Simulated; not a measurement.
# SrSi2 with S on a Si site: unfolded bands, part 2 of 3

Wanted: the spectral function A(k,E) of SrSi2 with S on a Si site along the parent's path.

DFT, LDA, plane-wave PAW, default files, scalar-relativistic.

So far. Step 2 (The host crystal): At this lattice the functional leaves a pressure of -3.1 GPa, which narrows the bands against the functional's own equilibrium. At the Fermi level the DOS is 1.86 states/eV a cell.

### 4. Unfolding onto the small cell

The supercell folds the bands of 4 small cells together. Projecting each state on the small cell's wave vectors undoes that and gives the initial-state part of what angle-resolved photoemission maps, without matrix elements.

Input file input.yaml:

```yaml
crystal:
  lattice:
    - [4.429, 4.429, 0.0]
    - [2.2145, -6.6435, 6.921]
    - [6.6435, -2.2145, -6.921]
  atoms:
    - { symbol: Sr, position: [0.0170990362, 0.4927871572, 0.4957587403] }
    - { symbol: Sr, position: [0.497908633, 0.7455658953, 0.7505602615] }
    - { symbol: Sr, position: [-0.0029029992, -0.0005602615, 0.0044341047] }
    - { symbol: Sr, position: [0.4799293807, 0.2542412597, 0.2572128428] }
    - { symbol: Sr, position: [0.500612492, 0.625612492, 0.124387508] }
    - { symbol: Sr, position: [-0.0026930492, 0.8868050657, 0.3775951724] }
    - { symbol: Sr, position: [0.5035653116, 0.1285653116, 0.6214346884] }
    - { symbol: Sr, position: [0.0119029425, 0.3724048276, 0.8631949343] }
    - { symbol: Si, position: [0.5792106786, 0.0903696862, 0.9181308817] }
    - { symbol: Si, position: [0.0772471161, 0.3384862622, 0.1611531014] }
    - { symbol: Si, position: [0.6000860447, 0.5888468986, 0.4115137378] }
    - { symbol: Si, position: [0.0930281259, 0.8318691183, 0.6596303138] }
    - { symbol: Si, position: [0.5654190894, 0.957886177, 0.2846133646] }
    - { symbol: S, position: [0.051034554, 0.176034554, 0.573965446] }
    - { symbol: Si, position: [0.6078537229, 0.4653866354, 0.792113823] }
    - { symbol: Si, position: [0.085889594, 0.710889594, 0.039110406] }
    - { symbol: Si, position: [0.4293250689, 0.7940156802, 0.4561306646] }
    - { symbol: Si, position: [0.8957498824, 0.0207498824, 0.7292501176] }
    - { symbol: Si, position: [0.4085599468, 0.2938693354, 0.9559843198] }
    - { symbol: Si, position: [0.918514624, 0.543514624, 0.206485376] }
    - { symbol: Si, position: [0.4111254309, 0.9144415192, 0.0781469924] }
    - { symbol: Si, position: [0.8883997967, 0.1609862807, 0.3146210029] }
    - { symbol: Si, position: [0.4579654811, 0.4353789971, 0.5890137193] }
    - { symbol: Si, position: [0.9251690959, 0.6718530076, 0.8355584808] }
kpoints:
  mp_grid: { grid: [6, 6, 6] }
scf:
  occupations: { method: fermi_dirac, width: 0.05 }
  n_extra_bands: 27
hamiltonian:
  xc: lda
  pseudopotentials: { kind: paw }
output:
  forces: true
  stress: true
  dos:
    projected:
      site_lists:
        Sr: [0, 1, 2, 3, 4, 5, 6, 7]
        Si: [8, 9, 10, 11, 12, 14, 15, 16, 17, 18, 19, 20, 21, 22, 23]
        S: [13]
    de: 0.05
    e_range: [-30, 12]
    method: { smearing: { sigma: 0.1, scheme: gaussian } }
  eigenstates:
    kpoints:
      - [0.0, 0.0, 0.0]
      - [0.08333333, -0.04166667, 0.04166667]
      - [0.16666667, -0.08333333, 0.08333333]
      - [0.25, -0.125, 0.125]
      - [0.33333333, -0.16666667, 0.16666667]
      - [0.41666667, -0.20833333, 0.20833333]
      # [... 35 more points ...]
      - [0.39270875, -0.30364563, 0.08906313]
      - [0.44881, -0.275595, 0.173215]
    e_range: [-9.0, 4.0]
    unfold: { supercell_matrix: [[1, 1, 2], [-1, 1, -1], [-1, 1, 1]] }
  write_density: true
  write_potential: true
  elf: true
  volumetric_format: npy
```

The run is started by

```bash
$ dft run input.yaml --threads 4 --pin off --max-ram 10240MiB --backend cpu --events-out ev --progress --plain --runs-dir out
```

The job ended after 4.3 min (4 threads of Arm Neoverse V2, shared host; peak memory 3.4 GiB; 17 min of CPU time).

This step gave:

| Item | Value |
| --- | --- |
| pressure | -2.029 GPa |
| share of occupied states in no projected shell | 0.0268 of the occupied states in the window |
| DOS at the Fermi level | 6.888 states/eV/cell |

A(k,E), total over k along the path and E. Zero: Fermi level.

Ten even steps from '0' (0.05 eV⁻¹) to '9' (3.89 eV⁻¹), each cell a mean:
```
446534423233256765755656676885
985235443113235468579666654579
663235531102344565566534765444
655564223222411124566545422232
357742333433221113643584321111
555532100011232235545423332210
113431000001133443211111124211
122343100001246532221111123456
322114311123444443223332233444
453222565554322223544689985433
874444457542111112577533334333
323223332233221234434322211122
531221122333456665345654443322
133223344443333321121132223233
113323211112211111211111112222
000221000000000012000002221111
000012100000122220000001343222
000001100002210000000001001100
000000123331000000000020000110
000000123221111111111100000011
222332210111222211222100000001
112223210000011111111000000000
```
Columns: k along the path (Å⁻¹) from 0 to 3.77 (not evenly spaced); rows upwards: E (eV) from -8.7 to 3.59.

Peaks of A(k,E) at the labelled points: for each region the eleven nearest the zero at most, each over 6 % of that point's highest, less those above the energy where the solved bands run out; weight and spread sum the levels within three half widths or 0.3 eV, so near peaks share levels. Peaks of the spectral function, the first 40 of 66 rows:

| point | weight on | E (eV) | A (1/eV) | weight near the peak | rms spread of levels (eV) |
| --- | --- | --- | --- | --- | --- |
| Γ | total | -4.32 | 0.765 | 0.357 | 0.1 |
| Γ | total | -3.4 | 3.247 | 1.779 | 0.149 |
| Γ | total | -2.62 | 2.134 | 1.579 | 0.174 |
| Γ | total | -2.1 | 4.015 | 2.973 | 0.171 |
| Γ | total | -1.18 | 1.561 | 1.121 | 0.185 |
| Γ | total | -0.88 | 1.527 | 1.001 | 0.159 |
| Γ | total | 0.46 | 2.998 | 1.502 | 0.067 |
| Γ | total | 1.08 | 1.967 | 0.762 | 0.065 |
| Γ | total | 1.7 | 3.062 | 1.843 | 0.17 |
| Γ | total | 2.64 | 5.648 | 3.829 | 0.164 |
| Γ | total | 3.28 | 2.235 | 1.591 | 0.245 |
| X | total | -5.1 | 0.276 | 0.17 | 0.323 |
| X | total | -4.06 | 2.974 | 1.377 | 0.053 |
| X | total | -3.48 | 1.301 | 0.572 | 0.135 |
| X | total | -2.86 | 1.197 | 0.546 | 0.142 |
| X | total | -2.22 | 4.094 | 3.009 | 0.195 |
| X | total | -0.76 | 0.443 | 0.21 | 0.143 |
| X | total | -0.02 | 0.318 | 0.18 | 0.21 |
| X | total | 1.52 | 2.122 | 1.558 | 0.175 |
| X | total | 2.18 | 1.191 | 0.576 | 0.152 |
| X | total | 2.94 | 2.201 | 1.39 | 0.154 |
| X | total | 3.6 | 1.043 | 0.685 | 0.173 |
| P | total | -5.4 | 0.211 | 0.079 | 0.153 |
| P | total | -4.62 | 0.842 | 0.289 | 0.016 |
| P | total | -4.08 | 2.254 | 1.409 | 0.19 |
| P | total | -3.66 | 1.71 | 1.957 | 0.292 |
| P | total | -2.4 | 3.135 | 1.79 | 0.154 |
| P | total | -1.66 | 3.019 | 1.853 | 0.134 |
| P | total | 0.18 | 0.685 | 0.336 | 0.081 |
| P | total | 1.26 | 2.377 | 1.472 | 0.123 |
| P | total | 1.9 | 0.624 | 0.306 | 0.222 |
| P | total | 2.48 | 0.361 | 0.18 | 0.202 |
| P | total | 2.96 | 0.422 | 0.222 | 0.232 |
| N | total | -3.46 | 3.728 | 2.531 | 0.183 |
| N | total | -2.4 | 0.533 | 0.16 | 0.167 |
| N | total | -1.7 | 1.177 | 0.723 | 0.19 |
| N | total | -0.88 | 2.939 | 2.344 | 0.216 |
| N | total | -0.54 | 2.69 | 2.731 | 0.256 |
| N | total | 0.12 | 1.604 | 1.223 | 0.238 |
| N | total | 0.58 | 0.832 | 0.39 | 0.114 |

The DOS has structure finer than the step of the table below, so its rows give means over 1 eV, whole bins alone (the curve runs from -19.2 to 3.33 eV). Peaks (eV: height): total -17.2: 110; Si 3p -3.6: 12.8, -2.9: 9.20, -1.7: 13.8, 2.2: 5.50; Si 3s -10.0: 6.87, -9.2: 6.12, -8.0: 4.31, -6.0: 2.10; S 3p -4.5: 3.95, -3.2: 1.00.

* holds the states left over by the projection beside any projected weight of its own. DOS against E, zero at the Fermi level; means over each step; 7 of 9 lines; values in states/eV/cell:

| E (eV) | total | Si 3p | Si 3s | Sr 4d* | S 3p | Sr 5s | Sr 5p |
| --- | --- | --- | --- | --- | --- | --- | --- |
| -18 | 0.322 | 0.00814 | 0.00340 | 0 | 4.7e-4 | 0.00166 | 0 |
| -17 | 47.7 | 0.956 | 0.225 | 0 | 0.0370 | 0.110 | 0 |
| -16 | 0 | 0 | 0 | 0 | 0 | 0 | 0 |
| -15 | 0 | 0 | 0 | 0 | 0 | 0 | 0 |
| -14 | 2.00 | 0.201 | 0.169 | 0 | 0.0196 | 0.0979 | 0.0948 |
| -13 | 6.3e-4 | 6.3e-5 | 5.3e-5 | 0 | 5.9e-6 | 2.2e-5 | 3.7e-5 |
| -12 | 0 | 0 | 0 | 0 | 0 | 0 | 0 |
| -11 | 0.986 | 0.0569 | 0.675 | 0.00252 | 0.00192 | 0.224 | 0.0175 |
| -10 | 6.49 | 0.892 | 4.78 | 0.0243 | 0.0329 | 0.522 | 0.210 |
| -9 | 6.16 | 1.59 | 4.08 | 0.0307 | 0.0960 | 0.175 | 0.141 |
| -8 | 4.53 | 1.57 | 2.57 | 0.0293 | 0.157 | 0.0855 | 0.0614 |
| -7 | 3.96 | 1.63 | 2.02 | 0.0286 | 0.161 | 0.0588 | 0.0432 |
| -6 | 4.58 | 2.32 | 1.68 | 0.0336 | 0.351 | 0.129 | 0.0447 |
| -5 | 4.57 | 2.45 | 0.866 | 0.0529 | 0.971 | 0.175 | 0.0479 |
| -4 | 11.6 | 8.59 | 0.630 | 0.166 | 1.69 | 0.403 | 0.159 |
| -3 | 9.44 | 7.42 | 0.455 | 0.221 | 0.682 | 0.512 | 0.124 |
| -2 | 12.1 | 10.0 | 0.541 | 0.698 | 0.277 | 0.352 | 0.204 |
| -1 | 11.6 | 8.22 | 1.37 | 1.54 | 0.206 | 0.187 | 0.0804 |
| 0 | 7.42 | 4.60 | 0.984 | 1.41 | 0.197 | 0.166 | 0.0249 |
| 1 | 10.4 | 4.74 | 1.76 | 3.18 | 0.162 | 0.476 | 0.0290 |
| 2 | 14.0 | 4.98 | 1.60 | 5.81 | 0.192 | 1.38 | 0.0272 |

Sums over each group's atoms; a table of it gives point samples, which can step over narrow peaks. Table of DOS of the group by E, zero at the Fermi level; values in states/eV:

| E (eV) | Si: Si 3p | Si: Si 3s | S: S 3p | Sr: Sr 5s | Sr: Sr 5p | S: S 3s | Sr: Sr 4p |
| --- | --- | --- | --- | --- | --- | --- | --- |
| -18 | 0 | 0 | 0 | 0 | 0 | 0 | 0 |
| -17 | 1.44 | 0.275 | 0.0338 | 0.142 | 0 | 0.0167 | 59.7 |
| -16 | 0 | 0 | 0 | 0 | 0 | 0 | 0 |
| -15 | 0 | 0 | 0 | 0 | 0 | 0 | 0 |
| -14 | 0.399 | 0.334 | 0.0394 | 0.210 | 0.174 | 2.79 | 0 |
| -13 | 0 | 0 | 0 | 0 | 0 | 0 | 0 |
| -12 | 0 | 0 | 0 | 0 | 0 | 0 | 0 |
| -11 | 0.00844 | 0.144 | 1.6e-4 | 0.0568 | 0.00204 | 0.00295 | 0 |
| -10 | 1.06 | 6.25 | 0.0416 | 0.581 | 0.295 | 0.0342 | 0 |
| -9 | 1.94 | 4.89 | 0.126 | 0.203 | 0.166 | 0.0675 | 0 |
| -8 | 2.02 | 3.47 | 0.231 | 0.117 | 0.0832 | 0.120 | 0 |
| -7 | 1.45 | 1.79 | 0.143 | 0.0527 | 0.0355 | 0.0152 | 0 |
| -6 | 2.32 | 1.86 | 0.320 | 0.101 | 0.0478 | 0.0342 | 0 |
| -5 | 1.22 | 0.561 | 0.382 | 0.0758 | 0.0224 | 0.00773 | 0 |
| -4 | 8.40 | 0.607 | 1.31 | 0.394 | 0.161 | 0.0146 | 0 |
| -3 | 7.77 | 0.561 | 0.962 | 0.611 | 0.138 | 0.0273 | 0 |
| -2 | 9.73 | 0.351 | 0.208 | 0.295 | 0.229 | 0.0286 | 0 |
| -1 | 8.21 | 1.43 | 0.174 | 0.183 | 0.0753 | 0.0255 | 0 |
| 0 | 4.35 | 0.967 | 0.201 | 0.153 | 0.0237 | 0.0235 | 0 |
| 1 | 4.50 | 1.85 | 0.152 | 0.415 | 0.0300 | 0.0358 | 0 |
| 2 | 4.92 | 1.65 | 0.187 | 1.44 | 0.0279 | 0.0339 | 0 |
| 3 | 4.06 | 1.11 | 0.136 | 2.25 | 0.0220 | 0.0270 | 0 |

Simulated valence spectra by photon energy, shown to 13 eV, since a deeper line would dwarf them at some energies; the 100 % can be that line's tail at the edge; this run's widths, added to any smearing of the DOS itself: Gaussian 0.2 eV, Lorentzian 0.2 eV plus 0.08 an eV of depth. Table of intensity by binding energy, zero at the Fermi level; values in % of the maximum within 13 eV:

| binding energy (eV) | 21.2 eV | 60 eV | 1486.7 eV | 5950 eV |
| --- | --- | --- | --- | --- |
| -1 | 3.56 | 3.69 | 5.14 | 4.13 |
| 0 | 45.8 | 32.0 | 29.6 | 19.7 |
| 1 | 99.6 | 84.9 | 67.8 | 43.6 |
| 2 | 67.1 | 86.8 | 50.9 | 28.9 |
| 3 | 57.8 | 75.9 | 48.1 | 30.6 |
| 4 | 69.7 | 81.0 | 53.8 | 32.9 |
| 5 | 38.5 | 42.2 | 42.6 | 33.1 |
| 6 | 25.9 | 42.3 | 54.1 | 48.1 |
| 7 | 19.7 | 39.4 | 59.6 | 55.6 |
| 8 | 20.7 | 45.6 | 75.5 | 72.4 |
| 9 | 21.2 | 52.3 | 94.6 | 92.8 |
| 10 | 18.0 | 47.9 | 96.7 | 97.3 |
| 11 | 6.34 | 18.6 | 50.0 | 49.9 |
| 12 | - | 9.37 | 40.4 | 39.0 |

Maxima picked by a test of local sharpness, so broad peaks and shoulders can be missing; peaks within 0.45 eV of a curve's cut are left out. Valence peaks, by row:

| photon energy (eV) | binding energy (eV) | height (% of the maximum within 13 eV) | main shell | its share (%) |
| --- | --- | --- | --- | --- |
| 21.2 | 9.1 | 21.26 | Si 3s | 60.72 |
| 21.2 | 7.7 | 21.32 | Si 3s | 44.64 |
| 21.2 | 4.35 | 78.25 | S 3p | 68.94 |
| 21.2 | 2.95 | 58.12 | S 3p | 38.72 |
| 21.2 | 1.05 | 100 | Sr 4d* | 65.52 |
| 60 | 17.1 | 122.7 | Sr 4p | 95.44 |
| 60 | 13.95 | 20.56 | S 3s | 47.26 |
| 60 | 9.2 | 53.09 | Si 3s | 73.87 |
| 60 | 7.8 | 46.29 | Si 3s | 62.56 |
| 60 | 5.55 | 46.52 | Si 3p | 48.53 |
| 60 | 3.7 | 86.75 | Si 3p | 79.67 |
| 60 | 2.9 | 76.7 | Si 3p | 79.58 |
| 60 | 1.65 | 100 | Si 3p | 84.27 |
| 1487 | 17.1 | 1183 | Sr 4p | 99.48 |
| 1487 | 9.75 | 100 | Si 3s | 78.52 |
| 1487 | 7.95 | 75.67 | Si 3s | 76.09 |
| 1487 | 5.8 | 55.01 | Si 3s | 65.79 |
| 1487 | 4.3 | 54.63 | Si 3s | 31.9 |
| 1487 | 2.9 | 48.54 | Si 3p | 40.45 |
| 1487 | 1.15 | 68.74 | Si 3s | 41.01 |
| 5950 | 17.1 | 1102 | Sr 4p | 99.47 |
| 5950 | 9.75 | 100 | Si 3s | 79.47 |
| 5950 | 7.95 | 72.44 | Si 3s | 80.45 |
| 5950 | 5.9 | 48.29 | Si 3s | 76.62 |
| 5950 | 4.35 | 34.31 | Si 3s | 51.93 |
| 5950 | 2.9 | 31.03 | Si 3s | 41.43 |
| 5950 | 1.1 | 43.79 | Si 3s | 66.03 |

Shapes are the site's partial DOS without matrix elements, which overweights lines from ligand s bands. Intensity against emission energy less the core level's binding energy, zero at the Fermi level; read off at these points; 7 of 10 lines; values in % of the unpolarised maximum:

| emission energy less the core level's binding energy (eV) | Si K-beta | Si K-beta, E along x | Si K-beta, E along y | Si K-beta, E along z | Si L2,3 | S K-beta | S K-beta, E along x |
| --- | --- | --- | --- | --- | --- | --- | --- |
| -19.0 | 1.09 | 1.08 | 1.07 | 1.13 | 0.907 | 0.507 | 0.497 |
| -18.0 | 2.44 | 2.46 | 2.41 | 2.45 | 1.94 | 0.915 | 0.933 |
| -17.0 | 3.85 | 3.88 | 3.80 | 3.87 | 3.26 | 1.24 | 1.30 |
| -16.0 | 2.15 | 2.06 | 2.03 | 2.36 | 1.98 | 0.893 | 0.829 |
| -15.0 | 1.55 | 1.28 | 1.26 | 2.11 | 2.25 | 0.907 | 0.656 |
| -14.0 | 1.96 | 1.31 | 1.23 | 3.34 | 4.47 | 1.28 | 0.684 |
| -13.0 | 1.79 | 1.30 | 1.33 | 2.74 | 4.58 | 1.25 | 0.807 |
| -12.0 | 2.13 | 1.64 | 1.79 | 2.95 | 8.11 | 1.44 | 1.04 |
| -11.0 | 4.02 | 3.01 | 3.36 | 5.69 | 30.4 | 2.26 | 1.51 |
| -10.0 | 9.43 | 6.63 | 7.85 | 13.8 | 94.3 | 4.43 | 2.46 |
| -9.0 | 14.6 | 9.47 | 12.3 | 22.0 | 93.6 | 8.06 | 3.95 |
| -8.0 | 17.4 | 11.6 | 14.7 | 25.9 | 70.6 | 12.5 | 6.56 |
| -7.0 | 19.7 | 14.6 | 17.4 | 26.9 | 54.0 | 16.7 | 12.2 |
| -6.0 | 26.0 | 20.9 | 23.9 | 33.3 | 44.9 | 30.6 | 29.0 |
| -5.0 | 35.2 | 29.3 | 34.9 | 41.5 | 25.8 | 66.5 | 79.4 |
| -4.0 | 73.2 | 67.2 | 71.4 | 81.1 | 18.5 | 88.2 | 97.4 |
| -3.7 | 81.6 | 77.5 | 80.7 | 86.7 | 15.9 | 71.8 | 71.7 |
| -3.0 | 80.5 | 86.4 | 81.2 | 74.0 | 14.6 | 51.9 | 34.7 |
| -2.0 | 95.8 | 131 | 110 | 46.4 | 14.5 | 26.8 | 28.2 |
| -1.7 | 99.9 | 139 | 117 | 43.5 | 22.8 | 23.0 | 28.2 |
| -1.0 | 83.3 | 107 | 99.9 | 43.0 | 36.9 | 17.9 | 28.4 |
| 0.0 | 34.2 | 40.7 | 39.5 | 19.1 | 14.3 | 10.0 | 17.0 |
| 1.0 | 6.43 | 7.68 | 7.26 | 4.06 | 0.873 | 2.89 | 3.78 |

Window up to 3.3 eV. Shell moments, by row:

| element | shell | occupied states an atom | centre of occupied part (eV) | rms width of occupied part (eV) | centre up to the window's top (eV) | rms width up to the window's top (eV) |
| --- | --- | --- | --- | --- | --- | --- |
| S | 3s | 1.791 | -12.46 | 3.503 | -11.6 | 4.788 |
| S | 3p | 4.778 | -4.419 | 2.162 | -3.765 | 2.791 |
| Si | 3s | 1.368 | -7.473 | 3.13 | -5.714 | 4.585 |
| Si | 3p | 3.23 | -3.661 | 3.096 | -2.355 | 3.572 |
| Sr | 5s | 0.3888 | -6.192 | 4.21 | -1.423 | 5.125 |
| Sr | 4p | 5.824 | -17.13 | 0.1551 | -17.13 | 0.1551 |
| Sr | 5p | 0.1552 | -6.169 | 3.878 | -5.653 | 4.229 |
| Sr | 4d* | 0.4359 | -1.64 | 1.708 | 1.639 | 1.766 |

ELF in the bc plane at fractional x = 0.084, through the centre, with atoms of Sr and Si and S within 0.45 Å of it. It is the smooth field of the valence electrons, not physical close to the nuclei.

Values, 13 rows by 16 columns, each cell a mean:
```
0.82 0.60 0.11 0.21 0.18 0.28 0.48 0.34 0.12 0.53 0.72 0.72 0.64 0.27 0.24 0.80
0.30 0.16 0.16 0.11 0.29 0.78 0.75 0.78 0.15 0.45 0.73 0.69 0.50 0.27 0.11 0.27
0.49 0.61 0.44 0.12 0.30 0.78 0.79 0.50 0.16 0.64 0.77 0.68 0.70 0.63 0.48 0.38
0.67 0.62 0.53 0.40 0.20 0.19 0.19 0.09 0.24 0.57 0.69 0.76 0.75 0.50 0.64 0.72
0.40 0.58 0.73 0.77 0.74 0.29 0.09 0.09 0.11 0.14 0.30 0.59 0.48 0.41 0.65 0.65
0.28 0.73 0.52 0.48 0.82 0.32 0.11 0.51 0.70 0.46 0.12 0.50 0.73 0.73 0.61 0.28
0.18 0.72 0.83 0.76 0.49 0.09 0.43 0.80 0.71 0.72 0.12 0.29 0.38 0.26 0.22 0.16
0.20 0.21 0.35 0.28 0.17 0.08 0.30 0.73 0.72 0.33 0.08 0.11 0.10 0.54 0.79 0.78
0.19 0.40 0.66 0.60 0.49 0.42 0.26 0.18 0.19 0.31 0.37 0.16 0.18 0.77 0.81 0.76
0.22 0.72 0.80 0.70 0.70 0.70 0.70 0.60 0.63 0.78 0.73 0.36 0.09 0.30 0.42 0.20
0.18 0.42 0.55 0.63 0.59 0.39 0.55 0.75 0.67 0.71 0.74 0.56 0.39 0.31 0.21 0.12
0.32 0.22 0.16 0.47 0.60 0.53 0.65 0.57 0.47 0.69 0.77 0.50 0.63 0.69 0.30 0.15
0.81 0.72 0.14 0.34 0.62 0.59 0.36 0.17 0.29 0.67 0.55 0.35 0.56 0.58 0.19 0.69
```
Columns run along b (9.8 Å), rows up along c (9.8 Å). Atoms in or near the plane, at fractional coordinates: Sr at (0.49, 0.50), Sr at (0.37, 0.86), Si at (0.34, 0.16), Si at (0.83, 0.66), S at (0.18, 0.57), Si at (0.71, 0.04).

Valence density in the bc plane at fractional x = 0.084, through the centre, with atoms of Sr and Si and S within 0.45 Å of it. It is the smooth field of the valence electrons, not physical close to the nuclei.

Ten even steps from '0' (0.0 e/Å³) to '9' (2.7 e/Å³), each cell a mean:
```
9730000000000000001111000037
5310000001343100001110000014
1000000014886200000100000001
0000000027997200000100000000
0000000015763100000111000000
0000000001220000000111111000
0000000000000000000011111110
0001111000000000000011000110
0012333200000000000001000110
0013323310000011000001111000
0013323210001354200000000000
0013332100014898410000000000
0001111000015998300000000110
0000000000013664100000013442
0000000000001110000000037874
0000000000000000000000037973
0000000000000000000000024531
0000000011100000000000001100
0000000111111000000000000000
0000000110011100110000000000
0000000100011000111110000000
1100000111110000011101100000
4420000000000000011000100002
9841000000000000011001100026
```
Columns run along b (9.8 Å), rows up along c (9.8 Å). Atoms in or near the plane, at fractional coordinates: Sr at (0.49, 0.50), Sr at (0.37, 0.86), Si at (0.34, 0.16), Si at (0.83, 0.66), S at (0.18, 0.57), Si at (0.71, 0.04).

(Continued in part 3 of 3.)

[Logs are printed without paths, hosts, clocks, repeated set-up lines and the standing remarks that a program may print on its own settings, such as how far it seeks lower states.]

[Hosts, paths, dates, database ids (printed as entryN), source tags and the programs' standing remarks are cut or masked in the printed files.]

[Maps of the electrostatic potential energy from the program leave out the sawtooth potential of an applied field or a dipole correction, so their vacuum need not be flat; work functions include it.]
